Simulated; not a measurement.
Consider CsCl (Pm-3m), space group Pm-3m.

The structure is cubic, space group Pm-3m (No. 221). Conventional cell: a = 4.206 Å, b = 4.206 Å, c = 4.206 Å, α = 90.00°, β = 90.00°, γ = 90.00°. Cs has 8 Cl at 3.64 Å nearest. Cl has 8 Cs at 3.64 Å nearest. Farther neighbours and most contacts between anions are not listed.

```
Cs Cl
1.0
     4.20567    0.00000    0.00000
     0.00000    4.20567    0.00000
     0.00000    0.00000    4.20567
Cs Cl
1 1
Direct
  0.00000 0.00000 0.00000
  0.50000 0.50000 0.50000
```

Method: DFT PBE, scalar-relativistic, plane waves, PAW; PAW set soft_1. Run with cutoff 420 eV, 6×6×6 k-mesh, fixed occupations, PAW set soft 1. Spin-orbit coupling is left out, which can matter for the heavy elements here.

Without the LO-TO term. Patterns of degenerate modes are one choice out of their space.

What does the calculation give for the vibrational modes at Γ?

2 atoms give 6 modes, of which three are translations at zero and 3 are optical. In the optical mode the centre of mass rests, so Cl takes the share M(Cs)/(M(Cl) + M(Cs)) = 79 % of the kinetic energy. The highest mode in this list at Γ lies at 74.0 cm⁻¹.

Without the LO-TO term. The modes at Γ (shares of kinetic energy by element, %):

```
mode  frequency (cm⁻¹)  symmetry  Cs %  Cl %
   1               0.0  acoustic    79    21
   2               0.0  acoustic    79    21
   3               0.0  acoustic    79    21
   4              74.0       T1u    21    79
   5              74.0       T1u    21    79
   6              74.0       T1u    21    79
```

Displacements in mode 6 (74.0 cm⁻¹), the largest set to 1:
```
Cs1  0.00  0.00 -0.27
Cl2  0.00  0.00  1.00
```

Measured cost: 51 s on 4 threads of Intel Xeon at 2.50GHz (Skylake/Cascade Lake), shared host (DFPT phonons, PBE, CsCl, 2 atoms, k-mesh 6×6×6, cutoff 420 eV).

[Logs are printed without paths, hosts, clocks, repeated set-up lines and the standing remarks that a program may print on its own settings, such as how far it seeks lower states.]

[Hosts, paths, dates, database ids (printed as entryN), source tags and the programs' standing remarks are cut or masked in the printed files.]
